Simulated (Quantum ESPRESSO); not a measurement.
# NaI (Fm-3m): functionals and potentials for phonons, part 5 of 6

Wanted: the same phonon run on NaI (Fm-3m) at several levels.

Quantum ESPRESSO 7.5; DFT LDA, scalar-relativistic, plane waves, PseudoDojo norm-conserving pseudopotentials.

So far, mean static dielectric tensor (ions relaxed, fixed cell): step 6 (zone-centre analysis) 6.95; step 12 (PBE D3(BJ) GBRV ultrasoft, cell volume +5.0 %, cutoff 45 Ry) 6.82; step 17 (Wu-Cohen GBRV ultrasoft, cell volume +7.9 %, cutoff 45 Ry) 7.35.

### Step 21. Linear response at Γ, vdW-DF-cx, GBRV ultrasoft

Level of this step: DFT vdW-DF-cx, scalar-relativistic, plane waves, GBRV ultrasoft pseudopotentials (Quantum ESPRESSO).

It starts from a fresh copy of the ground state of step 20.

Input file ph.in:

```
phonons
 &inputph
    prefix='x',
    outdir='./tmp',
    fildyn='g.dyn',
    tr2_ph=1.0d-18,
    epsil=.true.,
 /
0.000000000000 0.000000000000 0.000000000000
```

The run is started by

```sh
$ OMP_NUM_THREADS=1 mpirun -n 4 ph.x -nk 4 -in ph.in > ph.out
```

Output:

```text
[banners, grids, parts of the stress and lines that vanish by symmetry left out]
[banner, memory and clock lines left out]
Program PHONON v.7.5

[...]
Exchange-correlation= VDW-DF-CX
                           (   1   4  27   0   1   0   0)
[...]
kinetic-energy cut-off    =      45.0000  Ry
     charge density cut-off    =     270.0000  Ry
     convergence threshold     =      1.0E-18
[...]
Exchange-correlation= VDW-DF-CX
                           (   1   4  27   0   1   0   0)
[...]
q = (   0.0000000   0.0000000   0.0000000 )
     49 Sym.Ops. (with q -> -q+G )
     G cutoff =  510.5477  (  34327 G-vectors)     FFT grid: ( 45, 45, 45)
     G cutoff =  340.3651  (  18643 G-vectors)  smooth grid: ( 40, 40, 40)
     number of k points=    29
[...]
Mode symmetry, O_h (m-3m)  point group:
[...]
Dielectric constant
[...]
End of electric fields calculation
          Dielectric constant in cartesian axis
[...]
Ey  (       -0.00000        1.17418        0.00000 )
      Ez  (       -0.00000        0.00000        1.17418 )
           atom    2  I     Mean Z*:       -1.17605
      Ex  (       -1.17605       -0.00000        0.00000 )
      Ey  (        0.00000       -1.17605       -0.00000 )
      Ez  (        0.00000       -0.00000       -1.17605 )
          Effective charges Sum: Mean:       -0.00187
[...]
Effective charges (d Force / dE) in cartesian axis with asr applied:
           atom    1  Na    Mean Z*:        1.17512
[...]
atom    2  I     Mean Z*:       -1.17512
[...]
q = (    0.000000000   0.000000000   0.000000000 )
[...]
freq (    1) =       0.491094 [THz] =      16.381130 [cm-1]
     freq (    2) =       0.491094 [THz] =      16.381130 [cm-1]
     freq (    3) =       0.491094 [THz] =      16.381130 [cm-1]
     freq (    4) =       3.827708 [THz] =     127.678603 [cm-1]
     freq (    5) =       3.827708 [THz] =     127.678603 [cm-1]
     freq (    6) =       3.827708 [THz] =     127.678603 [cm-1]
[...]
Mode symmetry, O_h (m-3m)  point group:
     freq (   1-   3) =         16.4  [cm-1]   --> T_1u G_15  G_4- I
     freq (   4-   6) =        127.7  [cm-1]   --> T_1u G_15  G_4- I
```

The job ended after 3 min (4 MPI ranks of Arm Neoverse V1, shared host; 12 min of CPU time).

Read from the output:

```yaml
miss_of_the_charge_sum_rule: 0.001870 e
largest_acoustic_frequency_at_the_zone_centre_before_the_sum_rule: 16.38 cm⁻¹
highest_optical_zone_centre_mode_no_lo_to_term: 127.7 cm⁻¹
lowest_optical_zone_centre_mode: 127.7 cm⁻¹
mean_high_frequency_dielectric_constant: 3.337
largest_born_charge_in_size_third_of_the_trace: 1.176 e
```

Born charge (rows field, columns displacement), before the sum rule (e), principal values of the symmetric part by kind of site:

```
atom  atoms with these values    low  middle   high   mean
 Na1                        1   1.17    1.17   1.17   1.17
  I2                        1  -1.18   -1.18  -1.18  -1.18
```

In full for I2:

```
-1.18  0.00  0.00
 0.00 -1.18  0.00
 0.00  0.00 -1.18
```

The acoustic modes at Γ come out as far as 16.4 cm⁻¹ from zero, where they should vanish, a sizeable error of basis and grid or of the response kernel of this functional; the Born charges miss their sum rule by 0.0019 e, which is good.

### Step 22. Modes with the sum rule, vdW-DF-cx, GBRV ultrasoft

Input file dynmat.in:

```
 &input
    fildyn='g.dyn',
    asr='simple',
    fileig='dynmat.eig',
    lperm=.true.,
 /
```

The run is started by

```sh
$ dynmat.x -in dynmat.in > dynmat.out
```

Output:

```text
[banners, grids, parts of the stress and lines that vanish by symmetry left out]
[banner, memory and clock lines left out]
Program DYNMAT v.7.5

     Reading Dynamical Matrix from file g.dyn
     ...Force constants read
     ...epsilon and Z* read
     A direction for q was not specified:TO-LO splitting will be absent

     Polarizability (A^3 units)
     multiply by 0.562074 for Clausius-Mossotti correction
        12.570598    0.000000    0.000000
         0.000000   12.570598   -0.000000
[...]
IR activities are in (D/A)^2/amu units

# mode   [cm-1]    [THz]      IR
    1     -0.00   -0.0000    0.0000
    2     -0.00   -0.0000    0.0000
    3     -0.00   -0.0000    0.0000
    4    121.61    3.6457    1.6368
    5    121.61    3.6457    1.6368
    6    121.61    3.6457    1.6368

Electronic dielectric permittivity tensor (relative, adimensional)
[...]
... with zone-center polar mode contributions
[...]
0.000000    6.830433    0.000000
         0.000000    0.000000    6.830433
```

The job ended after 0.46 s (1 thread).

Read from the output:

- highest optical zone-centre mode (no LO-TO term): 121.6 cm⁻¹
- lowest optical zone-centre mode: 121.6 cm⁻¹
- mean static dielectric constant: 6.830

Unit eigenvectors of the mass-weighted matrix after the sum rule; no LO-TO term. Modes at Γ, with each element's share of the kinetic energy:

```
mode  frequency (cm⁻¹)  symmetry  Na %  I %
   1               0.0  acoustic    15   85
   2               0.0  acoustic    15   85
   3               0.0  acoustic    15   85
   4             121.6       T1u    85   15
   5             121.6       T1u    85   15
   6             121.6       T1u    85   15
```

With vdW-DF-cx and GBRV ultrasoft the highest optical mode lies at 122 cm⁻¹, -6.6 % from the first level, in a cell 10.1 % larger.

### Step 23. Check by a frozen phonon, vdW-DF-cx, GBRV ultrasoft

The atoms are moved along one mode, by 0.015 Å at most in any Cartesian component, and the restoring forces give its frequency without the response code: a check of the response kernel of this functional.

Input file frozen.in:

```
 &control
    calculation='scf',
    prefix='x',
    outdir='./tmp',
    pseudo_dir='./pseudo',
    tprnfor=.true.,
 /
 &system
    ibrav=0,
    nat=2,
    ntyp=2,
    ecutwfc=45.0,
    ecutrho=270.0,
    input_dft='vdw-df-cx',
    occupations='fixed',
    nbnd=10,
 /
 &electrons
    conv_thr=1.0d-11,
    mixing_beta=0.7,
    electron_maxstep=100,
 /
ATOMIC_SPECIES
 Na     22.9898  Na.upf
 I     126.9045  I.upf
CELL_PARAMETERS angstrom
    -3.232974440    0.000000000    3.232974440
     0.000000000    3.232974440    3.232974440
    -3.232974440    3.232974440    0.000000000
ATOMIC_POSITIONS crystal
 Na    -0.002319845   0.002319845  -0.002319845
 I      0.500420238   0.499579762   0.500420238
K_POINTS automatic
 8 8 8 0 0 0
```

The run is started by

```sh
$ OMP_NUM_THREADS=1 mpirun -n 4 pw.x -nk 4 -in frozen.in > frozen.out
```

Output:

```text
[banners, grids, parts of the stress and lines that vanish by symmetry left out]
[banner, memory and clock lines left out]
Program PWSCF v.7.5

[...]
Exchange-correlation= VDW-DF-CX
                           (   1   4  27   0   1   0   0)
[...]
kinetic-energy cutoff     =      45.0000  Ry
     charge density cutoff     =     270.0000  Ry
     scf convergence threshold =      1.0E-11
[...]
Exchange-correlation= VDW-DF-CX
                           (   1   4  27   0   1   0   0)
[...]
8 Sym. Ops. (no inversion) found
[...]
number of k points=    59
[...]
End of self-consistent calculation
[...]
highest occupied, lowest unoccupied level (ev):     1.7076    5.4593
!    total energy              =    -160.78687580 Ry
[...]
convergence has been achieved in   9 iterations
[...]
atom    1 type  1   force =    -0.00072706   -0.00000000    0.00000000
     atom    2 type  2   force =     0.00072706    0.00000000   -0.00000000
     Total force =     0.001028     Total SCF correction =     0.000000

     XML data file, charge density, pseudopotentials, collected wavefunctions
```

Wall time 26 s (4 MPI ranks); 1.7 min of CPU time.

Numbers from this step:

* frequency from the forces: 121.4 cm⁻¹
* frequency from linear response: 121.6 cm⁻¹

The forces give 121.4 cm⁻¹ against 121.6 cm⁻¹ from linear response after the sum rule and 127.7 cm⁻¹ before it.

### Step 24. Relaxing the cell and atoms, LDA, JTH PAW

The potential files change with the level, under the same file names as before.

This step: DFT LDA, scalar-relativistic, plane waves, JTH PAW pseudopotentials (Quantum ESPRESSO 7.5).

Input file relax.in:

```
 &control
    calculation='vc-relax',
    prefix='x',
    outdir='./tmp',
    pseudo_dir='./pseudo',
    tprnfor=.true.,
    tstress=.true.,
    forc_conv_thr=2.0d-05,
    etot_conv_thr=1.0d-07,
    nstep=40,
 /
 &system
    ibrav=0,
    nat=2,
    ntyp=2,
    ecutwfc=60,
    ecutrho=300.0,
    occupations='fixed',
    nbnd=10,
 /
 &electrons
    conv_thr=1.0d-11,
    mixing_beta=0.7,
    electron_maxstep=100,
 /
 &ions
 /
 &cell
    press_conv_thr=0.2,
 /
ATOMIC_SPECIES
 Na     22.9898  Na.upf
 I     126.9045  I.upf
CELL_PARAMETERS angstrom
    -3.131362480    0.000000000    3.131362480
     0.000000000    3.131362480    3.131362480
    -3.131362480    3.131362480    0.000000000
ATOMIC_POSITIONS crystal
 Na     0.000000000   0.000000000   0.000000000
 I      0.500000000   0.500000000   0.500000000
K_POINTS automatic
 8 8 8 0 0 0
```

The run is started by

```sh
$ OMP_NUM_THREADS=1 mpirun -n 4 pw.x -nk 4 -in relax.in > relax.out
```

Output:

```text
[banners, grids, parts of the stress and lines that vanish by symmetry left out]
[banner, memory and clock lines left out]
Program PWSCF v.7.5

[...]
kinetic-energy cutoff     =      60.0000  Ry
     charge density cutoff     =     300.0000  Ry
     scf convergence threshold =      1.0E-11
[...]
energy convergence thresh.=      1.0E-07
     force convergence thresh. =      2.0E-05
     press convergence thresh. =      2.0E-01
     Exchange-correlation= SLA PW NOGX NOGC
                           (   1   4   0   0   0   0   0)
[...]
48 Sym. Ops., with inversion, found
[...]
number of k points=    29
[...]
End of self-consistent calculation
[...]
highest occupied, lowest unoccupied level (ev):     2.4233    6.0317
!    total energy              =    -475.20264175 Ry
[...]
convergence has been achieved in  10 iterations
[...]
Exchange-correlation= SLA PW NOGX NOGC
                           (   1   4   0   0   0   0   0)
[...]
48 Sym. Ops., with inversion, found
[...]
number of k points=    29
[...]
c_bands:  1 eigenvalues not converged
     c_bands:  1 eigenvalues not converged
     c_bands:  1 eigenvalues not converged
     c_bands:  1 eigenvalues not converged
     c_bands:  1 eigenvalues not converged
[...]
End of self-consistent calculation
[...]
highest occupied, lowest unoccupied level (ev):     2.4818    6.1105
!    total energy              =    -475.20261034 Ry
[...]
convergence has been achieved in  10 iterations
[...]
atom    1 type  1   force =     0.00000000    0.00000000    0.00000000
     atom    2 type  2   force =    -0.00000000   -0.00000000    0.00000000
     Total force =     0.000000     Total SCF correction =     0.000000
[...]
total   stress  (Ry/bohr**3)                   (kbar)     P=       -0.09
[...]
XML data file, charge density, pseudopotentials, collected wavefunctions
```

Wall time 48 s (4 MPI ranks); 3.2 min of CPU time.

Relaxation path:

```
step  energy less that of the first step (eV)  largest force (eV/Å)  pressure (GPa)  volume (Å³)
   1                                   0.0000                0.0000           -0.15        61.41
   2                                   0.0000                0.0000           -0.13        61.36
   3                                  -0.0001                0.0000           -0.10        61.29
   4                                  -0.0001                0.0000           -0.07        61.19
   5                                  -0.0002                0.0000           -0.01        61.04
   6                                  -0.0002                0.0000            0.00        61.01
   7                                   0.0004                0.0000           -0.01        61.01
```

```
conventional cell, symmetrised  before  after  change
                         a (Å)   6.263  6.249  -0.2 %
                         b (Å)   6.263  6.249  -0.2 %
                         c (Å)   6.263  6.249  -0.2 %
              volume (Å³/atom)   30.70  30.51  -0.6 %
```

The relaxed structure:

```xyz
2
Lattice="-3.1246 0.0000 3.1246 0.0000 3.1246 3.1246 -3.1246 3.1246 0.0000" Properties=species:S:1:pos:R:3 pbc="T T T"
Na    0.0000    0.0000    0.0000
I    -3.1246    3.1246    3.1246
```

Read from the output:

```
volume per atom   : 30.51 Å³
pressure          : -0.009 GPa
gap on the k-mesh : 3.629 eV
```

The volume changes by -0.6 % from the cell with which this run began.

### Step 25. Ground state, LDA, JTH PAW

Input file scf.in:

```
 &control
    calculation='scf',
    prefix='x',
    outdir='./tmp',
    pseudo_dir='./pseudo',
    tprnfor=.true.,
    tstress=.true.,
 /
 &system
    ibrav=0,
    nat=2,
    ntyp=2,
    ecutwfc=50.0,
    ecutrho=250.0,
    occupations='fixed',
    nbnd=10,
 /
 &electrons
    conv_thr=1.0d-12,
    mixing_beta=0.7,
    electron_maxstep=100,
 /
ATOMIC_SPECIES
 Na     22.9898  Na.upf
 I     126.9045  I.upf
CELL_PARAMETERS angstrom
    -3.124639469    0.000000000    3.124639469
     0.000000000    3.124639469    3.124639469
    -3.124639469    3.124639469    0.000000000
ATOMIC_POSITIONS crystal
 Na     0.000000000   0.000000000   0.000000000
 I      0.500000000   0.500000000   0.500000000
K_POINTS automatic
 8 8 8 0 0 0
```

The run is started by

```sh
$ OMP_NUM_THREADS=1 mpirun -n 4 pw.x -nk 4 -in scf.in > scf.out
```

Output:

```text
[banners, grids, parts of the stress and lines that vanish by symmetry left out]
[banner, memory and clock lines left out]
Program PWSCF v.7.5

[...]
kinetic-energy cutoff     =      50.0000  Ry
     charge density cutoff     =     250.0000  Ry
     scf convergence threshold =      1.0E-12
[...]
Exchange-correlation= SLA PW NOGX NOGC
                           (   1   4   0   0   0   0   0)
[...]
48 Sym. Ops., with inversion, found
[...]
number of k points=    29
[...]
End of self-consistent calculation
[...]
highest occupied, lowest unoccupied level (ev):     2.4817    6.1104
!    total energy              =    -475.19953201 Ry
[...]
convergence has been achieved in  10 iterations
[...]
atom    1 type  1   force =    -0.00000000   -0.00000000   -0.00000000
     atom    2 type  2   force =     0.00000000    0.00000000    0.00000000
     Total force =     0.000000     Total SCF correction =     0.000000
[...]
total   stress  (Ry/bohr**3)                   (kbar)     P=       -2.95
[...]
XML data file, charge density, pseudopotentials, collected wavefunctions
```

Wall time 5.6 s (4 MPI ranks).

This step gave:

```
pressure : -0.2950 GPa
```

(Part 5 of 6 ends here.)

[Host names and launcher messages were left out of these logs when they were recorded.]

[Logs are printed without paths, hosts, clocks, repeated set-up lines and the standing remarks that a program may print on its own settings, such as how far it seeks lower states.]

[Hosts, paths, dates, database ids (printed as entryN), source tags and the programs' standing remarks are cut or masked in the printed files.]
